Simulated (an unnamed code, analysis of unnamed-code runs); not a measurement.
# Migration in Al2ZnS4 (Fd-3m): V_S hop (3.5 Å), charge +2, part 3 of 5

Aim: the barrier of one jump in Al2ZnS4 (Fd-3m) at charge +2: V_S hop (3.5 Å). The model is a cell of 56 host atoms with 1 S taken out; S is the atom that moves.

unnamed code; plane-wave PAW DFT, PBEsol; nudged elastic band between two relaxed defect structures at fixed charge in a uniform background.

So far: The starting structure; Relaxation of the start point, charge +2; Relaxation of the end point, charge +2.

### 4. Nudged elastic band, charge +2

5 movable images are laid between the ends on a pair-potential path, which keeps atoms from colliding in the first guess. Each image feels the true force across the path and a spring force along it. The highest image is set to climb to the top of the path.

This step: plane-wave PAW DFT, PBEsol; nudged elastic band between two relaxed defect structures at fixed charge in a uniform background.

qp2.neb/input.yaml reads:

```yaml
crystal:
  lattice:
    - [9.9740448, 0.0, 0.0]
    - [0.0, 9.9740448, 0.0]
    - [0.0, 0.0, 9.9740448]
  atoms:
    - { symbol: Al, position: [0.3769102, 0.34273319, 0.62338111] }
    - { symbol: Al, position: [0.37507514, 0.87873168, 0.12630719] }
    - { symbol: Al, position: [0.87445519, 0.37505113, 0.12580232] }
    - { symbol: Al, position: [0.87393055, 0.87847778, 0.62538144] }
    - { symbol: Al, position: [0.37505811, 0.12598941, 0.87907878] }
    - { symbol: Al, position: [0.37691106, 0.6230517, 0.34306271] }
    - { symbol: Al, position: [0.87445916, 0.12549369, 0.37540736] }
    - { symbol: Al, position: [0.8739276, 0.62509326, 0.87885851] }
    - { symbol: Al, position: [0.12135147, 0.12571603, 0.62519888] }
    - { symbol: Al, position: [0.12136025, 0.62487702, 0.12602179] }
    - { symbol: Al, position: [0.62490178, 0.12568223, 0.12598869] }
    - { symbol: Al, position: [0.65701619, 0.62318729, 0.62348535] }
    - { symbol: Al, position: [0.12420831, 0.37073079, 0.87614602] }
    - { symbol: Al, position: [0.1242381, 0.87580069, 0.37104812] }
    - { symbol: Al, position: [0.62483235, 0.3750817, 0.37542032] }
    - { symbol: Al, position: [0.62937585, 0.8761425, 0.87649923] }
    - { symbol: Zn, position: [0.2478044, 0.25272149, 0.25302601] }
    - { symbol: Zn, position: [0.21224671, 0.78899823, 0.78925597] }
    - { symbol: Zn, position: [0.74881766, 0.25250175, 0.75319426] }
    - { symbol: Zn, position: [0.74882492, 0.75288507, 0.25283144] }
    - { symbol: Zn, position: [-0.00260074, 0.00156549, 0.0019416] }
    - { symbol: Zn, position: [0.00599779, 0.49388893, 0.49422448] }
    - { symbol: Zn, position: [0.5051028, -0.00708316, 0.49444258] }
    - { symbol: Zn, position: [0.50511444, 0.49408158, -0.00676914] }
    - { symbol: S, position: [0.38339344, 0.11942007, 0.11977011] }
    - { symbol: S, position: [0.88064277, 0.11894829, 0.61673729] }
    - { symbol: S, position: [0.8806423, 0.61640725, 0.11929502] }
    - { symbol: S, position: [0.36553864, 0.36675444, 0.86012247] }
    - { symbol: S, position: [0.36557472, 0.85977769, 0.3670826] }
    - { symbol: S, position: [0.86451937, 0.36623553, 0.36654888] }
    - { symbol: S, position: [0.86735012, 0.86555513, 0.86586698] }
    - { symbol: S, position: [0.38234417, 0.39045471, 0.39077472] }
    - { symbol: S, position: [0.38665621, 0.88726083, 0.88759655] }
    - { symbol: S, position: [0.88427296, 0.38541588, 0.88479589] }
    - { symbol: S, position: [0.88430123, 0.88447044, 0.38571793] }
    - { symbol: S, position: [0.36571979, 0.1166693, 0.63429612] }
    - { symbol: S, position: [0.36573, 0.63395926, 0.11698933] }
    - { symbol: S, position: [0.86551465, 0.13486684, 0.1351869] }
    - { symbol: S, position: [0.8832856, 0.63430099, 0.6346465] }
    - { symbol: S, position: [0.1400924, 0.36702307, 0.63481614] }
    - { symbol: S, position: [0.13426603, 0.86579563, 0.13290363] }
    - { symbol: S, position: [0.63333586, 0.36705521, 0.13560011] }
    - { symbol: S, position: [0.63296575, 0.8602095, 0.63506293] }
    - { symbol: S, position: [0.13422989, 0.13258923, 0.86612947] }
    - { symbol: S, position: [0.14009287, 0.63447123, 0.36734073] }
    - { symbol: S, position: [0.63332654, 0.13526401, 0.36737572] }
    - { symbol: S, position: [0.63297294, 0.63472884, 0.86055219] }
    - { symbol: S, position: [0.11576996, 0.38478378, 0.11616423] }
    - { symbol: S, position: [0.11309274, 0.88615151, 0.61437644] }
    - { symbol: S, position: [0.6101594, 0.38969991, 0.61809901] }
    - { symbol: S, position: [0.61506848, 0.88418178, 0.11655224] }
    - { symbol: S, position: [0.11579252, 0.11582531, 0.38510637] }
    - { symbol: S, position: [0.11310716, 0.61410432, 0.88644027] }
    - { symbol: S, position: [0.61506158, 0.11621478, 0.88449633] }
    - { symbol: S, position: [0.61016195, 0.6177772, 0.39000404] }
total_charge: 2
basis:
  ecutwfc: 420
  xc_grid: 2
hamiltonian:
  xc: pbesol
kpoints:
  mp_grid: { grid: [1, 1, 1], shift: [0.25, 0.25, 0.25] }
scf:
  occupations: { method: fixed }
  max_iter: 100
output:
  forces: true
neb:
  images: 5
  f_tol: 0.04
  climbing: true
  initial_path: idpp
  max_iterations: 45
  order_check: true
  final_atoms:
    - { symbol: Al, position: [0.40746082, 0.37345495, 0.62748121] }
    - { symbol: Al, position: [0.37511857, 0.87582198, 0.12492731] }
[... 3 atom lines left out ...]
    - { symbol: Al, position: [0.37958554, 0.62615812, 0.37466511] }
[... 6 atom lines left out ...]
    - { symbol: Al, position: [0.12722024, 0.37342435, 0.90769546] }
[... 4 atom lines left out ...]
    - { symbol: Zn, position: [0.2565673, 0.7442623, 0.75658133] }
[... 3 atom lines left out ...]
    - { symbol: Zn, position: [-0.03903995, 0.5380441, 0.46132918] }
[... 5 atom lines left out ...]
    - { symbol: S, position: [0.35969108, 0.36796208, 0.85995578] }
[... 3 atom lines left out ...]
    - { symbol: S, position: [0.38349586, 0.38484868, 0.39078635] }
[... 3 atom lines left out ...]
    - { symbol: S, position: [0.36064618, 0.14015247, 0.6326402] }
[... 3 atom lines left out ...]
    - { symbol: S, position: [0.38328132, 0.61025266, 0.61599603] }
[... 4 atom lines left out ...]
    - { symbol: S, position: [0.1360748, 0.6371292, 0.36447556] }
[... 4 atom lines left out ...]
    - { symbol: S, position: [0.63351554, 0.38446652, 0.61659784] }
[... 2 atom lines left out ...]
    - { symbol: S, position: [0.11582323, 0.6102566, 0.88346652] }
[... 1 atom line left out ...]
    - { symbol: S, position: [0.61770514, 0.61606518, 0.38464836] }
```

Launch:

```sh
$ dft run input.yaml --threads 4 --pin off --max-ram 7536MiB --backend cpu --events-out ev --progress --plain --runs-dir out
```

Numbers of over 12 decimals in the logs are rounded to 6 here.

The log of the run:

```text
[...]
Warning: neb: disabling space-group detection — the band's intermediate images generally break the endpoint symmetry, so the full k-mesh is solved, and no spatial operation symmetrises the density, except that a semilocal band can use its path's symmetry [...]
[...]
parallel-image band execution: 4 concurrent image workers
NEB image 0
Crystal: 55 atoms, lattice volume = 992.234 Å³
Basis set: ecut = 420 eV, 19381 PW (Γ), exchange–correlation on 144×144×144 points (8 copies of the dense FFT grid, shifted against one another)
Bands: 219, of which v1, the nominal top of the filled ones, is band 164 counted from 1 (163 counted from 0)
Symmetry: 1 space group operations
k-points: 1
[...]
SCF iter   1: F=—  HF=-62144.143520 eV  |F-HF|=—  |Δ(HF+E_count)|=         —  Δρ=1.43e-2  dr2=2.39e0  ethr=1.77e-3  ⟨swp⟩=5.0  Hψ=710  notcnv=0  defer=53
[...]
SCF iter  11: F=-62143.409872 eV  HF=-62143.409872 eV  |F-HF|=1.09e-7  |Δ(HF+E_count)|=   1.46e-7  Δρ=3.45e-6  dr2=7.58e-8  ethr=3.05e-11  ⟨swp⟩=5.0  Hψ=685  notcnv=0
SCF 1 converged in 11 iterations: F = -62143.409872 eV  dr2 = 7.58e-8
[...]
NSCF: frozen V_eff on 1 k-points
NEB image 6
SCF iter   1: F=—  HF=-62144.143614 eV  |F-HF|=—  |Δ(HF+E_count)|=         —  Δρ=1.43e-2  dr2=2.39e0  ethr=1.77e-3  ⟨swp⟩=5.0  Hψ=710  notcnv=0  defer=53
[...]
SCF iter  11: F=-62143.409779 eV  HF=-62143.409779 eV  |F-HF|=9.93e-8  |Δ(HF+E_count)|=   1.51e-7  Δρ=3.32e-6  dr2=7.05e-8  ethr=3.05e-11  ⟨swp⟩=5.0  Hψ=685  notcnv=0
SCF 2 converged in 11 iterations: F = -62143.409779 eV  dr2 = 7.05e-8
[...]
NEB end point (image 0): max|allowed force component| = 9.411e-3 eV/Å (the criterion of neb.relax_end_points is 1.000e-2)
NEB end point (image 6): max|allowed force component| = 1.165e-2 eV/Å (the criterion of neb.relax_end_points is 1.000e-2)
NEB image 1
SCF iter   1: F=—  HF=-62143.259903 eV  |F-HF|=—  |Δ(HF+E_count)|=         —  Δρ=1.43e-2  dr2=2.41e0  ethr=1.77e-3  ⟨swp⟩=5.0  Hψ=710  notcnv=0  defer=53
[...]
SCF iter  12: F=-62142.518819 eV  HF=-62142.518819 eV  |F-HF|=1.28e-8  |Δ(HF+E_count)|=   5.80e-8  Δρ=8.06e-7  dr2=8.90e-9  ethr=3.05e-11  ⟨swp⟩=4.0  Hψ=676  notcnv=0
SCF 3 converged in 12 iterations: F = -62142.518819 eV  dr2 = 8.90e-9
NEB image 2
SCF iter   1: F=—  HF=-62141.890879 eV  |F-HF|=—  |Δ(HF+E_count)|=         —  Δρ=1.44e-2  dr2=2.50e0  ethr=1.77e-3  ⟨swp⟩=5.0  Hψ=865  notcnv=0  defer=53
[...]
SCF iter  12: F=-62141.122948 eV  HF=-62141.122948 eV  |F-HF|=1.17e-9  |Δ(HF+E_count)|=   1.17e-7  Δρ=9.58e-7  dr2=8.33e-9  ethr=3.05e-11  ⟨swp⟩=2.0  Hψ=688  notcnv=0
SCF 4 converged in 12 iterations: F = -62141.122948 eV  dr2 = 8.33e-9
NEB image 3
SCF iter   1: F=—  HF=-62141.270090 eV  |F-HF|=—  |Δ(HF+E_count)|=         —  Δρ=1.45e-2  dr2=2.55e0  ethr=1.77e-3  ⟨swp⟩=5.0  Hψ=868  notcnv=0  defer=53
[...]
SCF iter  11: F=-62140.487982 eV  HF=-62140.487982 eV  |F-HF|=1.49e-7  |Δ(HF+E_count)|=   1.29e-7  Δρ=3.59e-6  dr2=7.75e-8  ethr=3.05e-11  ⟨swp⟩=4.0  Hψ=684  notcnv=0
SCF 5 converged in 11 iterations: F = -62140.487982 eV  dr2 = 7.75e-8
NEB image 4
SCF iter   1: F=—  HF=-62142.044400 eV  |F-HF|=—  |Δ(HF+E_count)|=         —  Δρ=1.45e-2  dr2=2.58e0  ethr=1.77e-3  ⟨swp⟩=5.0  Hψ=858  notcnv=0  defer=53
[...]
SCF iter  12: F=-62141.259834 eV  HF=-62141.259834 eV  |F-HF|=3.04e-9  |Δ(HF+E_count)|=   8.18e-8  Δρ=1.27e-6  dr2=1.27e-8  ethr=3.05e-11  ⟨swp⟩=2.0  Hψ=688  notcnv=0
SCF 6 converged in 12 iterations: F = -62141.259834 eV  dr2 = 1.27e-8
NEB image 5
SCF iter   1: F=—  HF=-62143.344552 eV  |F-HF|=—  |Δ(HF+E_count)|=         —  Δρ=1.43e-2  dr2=2.43e0  ethr=1.77e-3  ⟨swp⟩=5.0  Hψ=710  notcnv=0  defer=53
[...]
SCF iter  12: F=-62142.598702 eV  HF=-62142.598702 eV  |F-HF|=1.04e-8  |Δ(HF+E_count)|=   9.32e-8  Δρ=7.79e-7  dr2=8.05e-9  ethr=3.05e-11  ⟨swp⟩=3.0  Hψ=689  notcnv=0
SCF 7 converged in 12 iterations: F = -62142.598702 eV  dr2 = 8.05e-9
NEB iter   1: max|band force component| = 1.845e0 eV/Å  barrier→ = 2.9219 eV  barrier← = 2.9218 eV  Δτ_max = 0.1998 Å  (81 SCF iters)
NEB image 1
[...]
iter 1 solved again at ethr=5.70e-5 eV; its pass at ethr=3.10e-3 eV (dr2=1.87e-1 eV) is discarded
[...]
SCF iter   9: F=-62142.848909 eV  HF=-62142.848909 eV  |F-HF|=5.66e-8  |Δ(HF+E_count)|=   1.34e-7  Δρ=1.74e-6  dr2=4.72e-8  ethr=3.05e-11  ⟨swp⟩=3.0  Hψ=770  notcnv=0
SCF 8 converged in 9 iterations: F = -62142.848909 eV  dr2 = 4.72e-8
NEB image 2
[...]
SCF iter   9: F=-62141.922085 eV  HF=-62141.922085 eV  |F-HF|=6.54e-8  |Δ(HF+E_count)|=   3.18e-7  Δρ=2.62e-6  dr2=9.77e-8  ethr=3.05e-11  ⟨swp⟩=3.0  Hψ=743  notcnv=0
SCF 9 converged in 9 iterations: F = -62141.922085 eV  dr2 = 9.77e-8
NEB image 3
[...]
SCF iter   9: F=-62141.467891 eV  HF=-62141.467891 eV  |F-HF|=6.61e-8  |Δ(HF+E_count)|=   1.20e-7  Δρ=2.21e-6  dr2=8.37e-8  ethr=3.05e-11  ⟨swp⟩=3.0  Hψ=691  notcnv=0
SCF 10 converged in 9 iterations: F = -62141.467891 eV  dr2 = 8.37e-8
NEB image 4
[...]
SCF iter   9: F=-62142.116716 eV  HF=-62142.116716 eV  |F-HF|=8.05e-8  |Δ(HF+E_count)|=   8.13e-8  Δρ=2.11e-6  dr2=7.64e-8  ethr=3.05e-11  ⟨swp⟩=3.0  Hψ=763  notcnv=0
SCF 11 converged in 9 iterations: F = -62142.116716 eV  dr2 = 7.64e-8
NEB image 5
[...]
SCF iter   9: F=-62142.883444 eV  HF=-62142.883444 eV  |F-HF|=6.76e-8  |Δ(HF+E_count)|=   1.46e-7  Δρ=1.47e-6  dr2=3.85e-8  ethr=3.05e-11  ⟨swp⟩=3.0  Hψ=689  notcnv=0
SCF 12 converged in 9 iterations: F = -62142.883444 eV  dr2 = 3.85e-8
NEB iter   2: max|band force component| = 8.378e-1 eV/Å  barrier→ = 1.9420 eV  barrier← = 1.9419 eV  Δτ_max = 0.2000 Å  (45 SCF iters)
NEB image 1
[...]
SCF iter   9: F=-62142.896478 eV  HF=-62142.896478 eV  |F-HF|=1.81e-8  |Δ(HF+E_count)|=   6.49e-8  Δρ=9.55e-7  dr2=1.55e-8  ethr=3.05e-11  ⟨swp⟩=4.0  Hψ=684  notcnv=0
SCF 13 converged in 9 iterations: F = -62142.896478 eV  dr2 = 1.55e-8
NEB image 2
[...]
SCF iter   9: F=-62142.259264 eV  HF=-62142.259264 eV  |F-HF|=4.17e-8  |Δ(HF+E_count)|=   5.02e-8  Δρ=2.06e-6  dr2=7.11e-8  ethr=3.05e-11  ⟨swp⟩=3.0  Hψ=850  notcnv=0
SCF 14 converged in 9 iterations: F = -62142.259264 eV  dr2 = 7.11e-8
NEB image 3
[...]
SCF iter  10: F=-62141.839005 eV  HF=-62141.839005 eV  |F-HF|=6.80e-9  |Δ(HF+E_count)|=   8.59e-8  Δρ=1.22e-6  dr2=2.17e-8  ethr=3.05e-11  ⟨swp⟩=4.0  Hψ=684  notcnv=0
[...]
SCF 60 converged in 10 iterations: F = -62143.350594 eV  dr2 = 3.67e-8
NEB point between images 0 and 1
[...]
SCF iter   8: F=-62143.059874 eV  HF=-62143.059874 eV  |F-HF|=1.70e-8  |Δ(HF+E_count)|=   3.02e-7  Δρ=2.82e-6  dr2=6.97e-8  ethr=3.05e-11  ⟨swp⟩=4.0  Hψ=696  notcnv=0
SCF 61 converged in 8 iterations: F = -62143.059874 eV  dr2 = 6.97e-8
NEB point between images 2 and 3
[...]
SCF iter   9: F=-62142.213780 eV  HF=-62142.213780 eV  |F-HF|=1.68e-8  |Δ(HF+E_count)|=   6.60e-8  Δρ=1.24e-6  dr2=2.20e-8  ethr=3.05e-11  ⟨swp⟩=4.0  Hψ=684  notcnv=0
SCF 62 converged in 9 iterations: F = -62142.213780 eV  dr2 = 2.20e-8
NEB point between images 2 and 3
[...]
SCF iter  10: F=-62141.982489 eV  HF=-62141.982489 eV  |F-HF|=8.33e-9  |Δ(HF+E_count)|=   1.50e-7  Δρ=1.14e-6  dr2=1.99e-8  ethr=3.05e-11  ⟨swp⟩=4.0  Hψ=637  notcnv=0
SCF 63 converged in 10 iterations: F = -62141.982489 eV  dr2 = 1.99e-8
NEB point between images 3 and 4
[...]
SCF iter   9: F=-62141.980012 eV  HF=-62141.980012 eV  |F-HF|=1.34e-8  |Δ(HF+E_count)|=   7.29e-8  Δρ=1.14e-6  dr2=1.81e-8  ethr=3.05e-11  ⟨swp⟩=4.0  Hψ=663  notcnv=0
SCF 64 converged in 9 iterations: F = -62141.980012 eV  dr2 = 1.81e-8
NEB point between images 3 and 4
[...]
SCF iter  10: F=-62142.211245 eV  HF=-62142.211245 eV  |F-HF|=2.35e-8  |Δ(HF+E_count)|=   3.56e-7  Δρ=1.47e-6  dr2=4.21e-8  ethr=3.05e-11  ⟨swp⟩=4.0  Hψ=643  notcnv=0
SCF 65 converged in 10 iterations: F = -62142.211245 eV  dr2 = 4.21e-8
NEB point between images 5 and 6
[...]
SCF iter   8: F=-62143.058937 eV  HF=-62143.058937 eV  |F-HF|=2.26e-8  |Δ(HF+E_count)|=   3.08e-7  Δρ=2.93e-6  dr2=7.41e-8  ethr=3.05e-11  ⟨swp⟩=4.0  Hψ=696  notcnv=0
SCF 66 converged in 8 iterations: F = -62143.058937 eV  dr2 = 7.41e-8
NEB point between images 5 and 6
[...]
SCF iter  10: F=-62143.350831 eV  HF=-62143.350831 eV  |F-HF|=5.63e-8  |Δ(HF+E_count)|=   4.51e-7  Δρ=1.55e-6  dr2=3.80e-8  ethr=3.05e-11  ⟨swp⟩=4.0  Hψ=684  notcnv=0
SCF 67 converged in 10 iterations: F = -62143.350831 eV  dr2 = 3.80e-8
NEB iter   7: max|band force component| = 2.528e-2 eV/Å  barrier→ = 1.4526 eV  barrier← = 1.4525 eV  CI = image 3  Δτ_max = 0.0000 Å  (307 SCF iters)
SCF converged after 6 iterations
Free energy (F): -62141.957240 eV
[...]
Internal energy: -62141.957240 eV  (E = F + TS)
E sigma→0 (E₀):  -62141.957240 eV
Fermi energy:    6.324900 eV
[...]
--- Forces (eV/Å), atoms counted from 1 ---
  atom   1  Al    -0.01840134     0.02396644     0.00542848
  atom   2  Al    -0.01324322     0.00238538    -0.00461202
  [... 3 atoms left out ...]
  atom   6  Al     0.02309466    -0.00047966    -0.00146109
  [... 6 atoms left out ...]
  atom  13  Al     0.00399172     0.00243023    -0.00883958
  [... 4 atoms left out ...]
  atom  18  Zn     0.00481495     0.00698211     0.00519927
  [... 3 atoms left out ...]
  atom  22  Zn    -0.00054335    -0.00237771    -0.00457067
  [... 5 atoms left out ...]
  atom  28  S      0.00395158    -0.01386919     0.00700696
  [... 3 atoms left out ...]
  atom  32  S      0.01409454     0.00434549    -0.00484919
  [... 7 atoms left out ...]
  atom  40  S     -0.00068219    -0.01673569    -0.01492282
  [... 4 atoms left out ...]
  atom  45  S      0.00732710     0.00491124     0.00095050
  [... 7 atoms left out ...]
  atom  53  S      0.00025745    -0.00387321    -0.00053980
  [... 2 atoms left out ...]
  max |Σ_I F_I| component: 3.29e-5 eV/Å
--- Band table (eV) ---
[...]
this run last wrote the band of iteration 7 to <dir>
--- NEB band (7 images, 7 band iterations, 588 SCF iterations) ---
  forward barrier  = 1.452632 eV
  backward barrier = 1.452539 eV
  climbing image's point = a first-order saddle point (lowest curvatures found: -2.11 and 1.90 eV/Å²)
  energies are F+E_penalty+E_count in eV, relative to image 0
  image     s (Å)  Δ vs image 0  max|band force component| (eV/Å)
      0    0.0000      0.000000                                 —
      1    0.7264      0.504389                          1.130e-2
      2    1.4528      1.040616                          1.882e-2
  *   3    2.1793      1.452632                          2.528e-2
      4    2.9101      1.043386                          1.842e-2
      5    3.6409      0.506361                          1.062e-2
      6    4.3718      0.000093                                 —
  saddle-point geometry (image 3):
  cell:  # Å, volume = 992.2336 Å³
    - [9.9740448, 0.0, 0.0]
    - [0.0, 9.9740448, 0.0]
    - [0.0, 0.0, 9.9740448]
  atoms:
    - { symbol: Al, position: [0.387031, 0.363074, 0.625206] }
    - { symbol: Al, position: [0.374600, 0.873498, 0.121292] }
    - { symbol: Al, position: [0.876820, 0.376023, 0.129603] }
    - { symbol: Al, position: [0.873835, 0.876414, 0.625343] }
    - { symbol: Al, position: [0.374345, 0.120903, 0.876207] }
    - { symbol: Al, position: [0.368537, 0.617455, 0.351390] }
    - { symbol: Al, position: [0.874781, 0.126774, 0.376678] }
    - { symbol: Al, position: [0.869633, 0.625841, 0.882137] }
    - { symbol: Al, position: [0.125502, 0.095817, 0.628122] }
    - { symbol: Al, position: [0.115930, 0.634759, 0.125323] }
    - { symbol: Al, position: [0.625590, 0.124760, 0.125421] }
    - { symbol: Al, position: [0.654325, 0.624761, 0.622594] }
    - { symbol: Al, position: [0.132756, 0.381365, 0.899395] }
    - { symbol: Al, position: [0.124414, 0.880666, 0.368453] }
    - { symbol: Al, position: [0.629492, 0.376228, 0.374659] }
    - { symbol: Al, position: [0.623596, 0.875346, 0.874180] }
    - { symbol: Zn, position: [0.253960, 0.246443, 0.252615] }
    - { symbol: Zn, position: [0.241790, 0.732702, 0.752714] }
    - { symbol: Zn, position: [0.753537, 0.250445, 0.757374] }
    - { symbol: Zn, position: [0.744532, 0.753843, 0.255547] }
    - { symbol: Zn, position: [-0.003735, 0.005883, -0.004729] }
    - { symbol: Zn, position: [0.017677, 0.508289, 0.498326] }
    - { symbol: Zn, position: [0.499869, -0.003223, 0.493434] }
    - { symbol: Zn, position: [0.503817, 0.496089, -0.001954] }
    - { symbol: S, position: [0.383793, 0.112794, 0.116025] }
    - { symbol: S, position: [0.886838, 0.118446, 0.618032] }
    - { symbol: S, position: [0.874832, 0.616904, 0.121228] }
    - { symbol: S, position: [0.367431, 0.361057, 0.867915] }
    - { symbol: S, position: [0.364488, 0.859569, 0.366561] }
    - { symbol: S, position: [0.872541, 0.368666, 0.374457] }
    - { symbol: S, position: [0.864541, 0.866569, 0.864963] }
    - { symbol: S, position: [0.389146, 0.382819, 0.382791] }
    - { symbol: S, position: [0.381667, 0.877792, 0.876380] }
    - { symbol: S, position: [0.890691, 0.385890, 0.884222] }
    - { symbol: S, position: [0.883725, 0.885755, 0.385827] }
    - { symbol: S, position: [0.360888, 0.132684, 0.631829] }
    - { symbol: S, position: [0.364505, 0.633590, 0.121979] }
    - { symbol: S, position: [0.866587, 0.136328, 0.135979] }
    - { symbol: S, position: [0.880813, 0.633680, 0.637593] }
    - { symbol: S, position: [0.226984, 0.522898, 0.625810] }
    - { symbol: S, position: [0.133428, 0.875637, 0.129496] }
    - { symbol: S, position: [0.637530, 0.366527, 0.134871] }
    - { symbol: S, position: [0.631855, 0.863477, 0.632769] }
    - { symbol: S, position: [0.132793, 0.143698, 0.858858] }
    - { symbol: S, position: [0.132804, 0.642190, 0.352974] }
    - { symbol: S, position: [0.635135, 0.136286, 0.367733] }
    - { symbol: S, position: [0.630153, 0.633935, 0.859584] }
    - { symbol: S, position: [0.116694, 0.385987, 0.128740] }
    - { symbol: S, position: [0.116572, 0.869387, 0.613137] }
    - { symbol: S, position: [0.617516, 0.389302, 0.618979] }
    - { symbol: S, position: [0.614142, 0.883677, 0.114891] }
    - { symbol: S, position: [0.116293, 0.120099, 0.391181] }
    - { symbol: S, position: [0.108019, 0.617362, 0.897854] }
    - { symbol: S, position: [0.614127, 0.115076, 0.883033] }
    - { symbol: S, position: [0.606530, 0.617582, 0.391936] }
```

Wall time 14 min (4 threads of Arm Neoverse V2, shared host); peak memory 4.9 GiB.

The column dr2 measures how far the density is from self-consistency, as an energy; F and HF (Harris–Foulkes) agree once it is small.

The path, image by image:

```csv
image,path (Å),energy (eV),"S40: x, y, z (Å)"
0,0.000,0.0000,"1.397, 3.661, 6.332"
1,0.726,0.5044,"1.641, 4.186, 6.421"
2,1.453,1.0406,"1.908, 4.744, 6.447"
3,2.179,1.4526,"2.264, 5.215, 6.242"
4,2.910,1.0434,"2.735, 5.574, 6.028"
5,3.641,0.5064,"3.295, 5.842, 6.055"
6,4.372,0.0001,"3.823, 6.087, 6.144"
```

Read from the output:

* free energy: -62141.9572 eV
* barrier forward: 1.453 eV
* barrier backward: 1.453 eV
* end less start: 9.27e-5 eV
* hop length: 3.436 Å

Track of the atom that was set to move:

```
image  x (Å)  y (Å)  z (Å)  nearest neighbour  distance (Å)
    0  1.397  3.661  6.332                 Zn         2.314
    1  1.641  4.186  6.421                 Al         2.276
    2  1.908  4.744  6.447                 Al         2.266
    3  2.264  5.215  6.242                 Al         2.256
    4  2.735  5.574  6.028                 Al         2.267
    5  3.295  5.842  6.055                 Al         2.276
    6  3.823  6.087  6.144                 Zn         2.313
```

The band met its tolerance of 0.04 eV/Å after 7 iterations, with image 3 on top (the start counts as 0). S40, which moves farthest between the ends, has 1 Zn at 2.31 Å and 3 Al at 2.38 to 2.42 Å nearest at the start and 1 Al at 2.26 Å and 2 Zn at 2.45 Å at the top.

(Part 3 of 5 ends here.)

[Logs are printed without paths, hosts, clocks, repeated set-up lines and the standing remarks that a program may print on its own settings, such as how far it seeks lower states.]

[Hosts, paths, dates, database ids (printed as entryN), source tags and the programs' standing remarks are cut or masked in the printed files.]
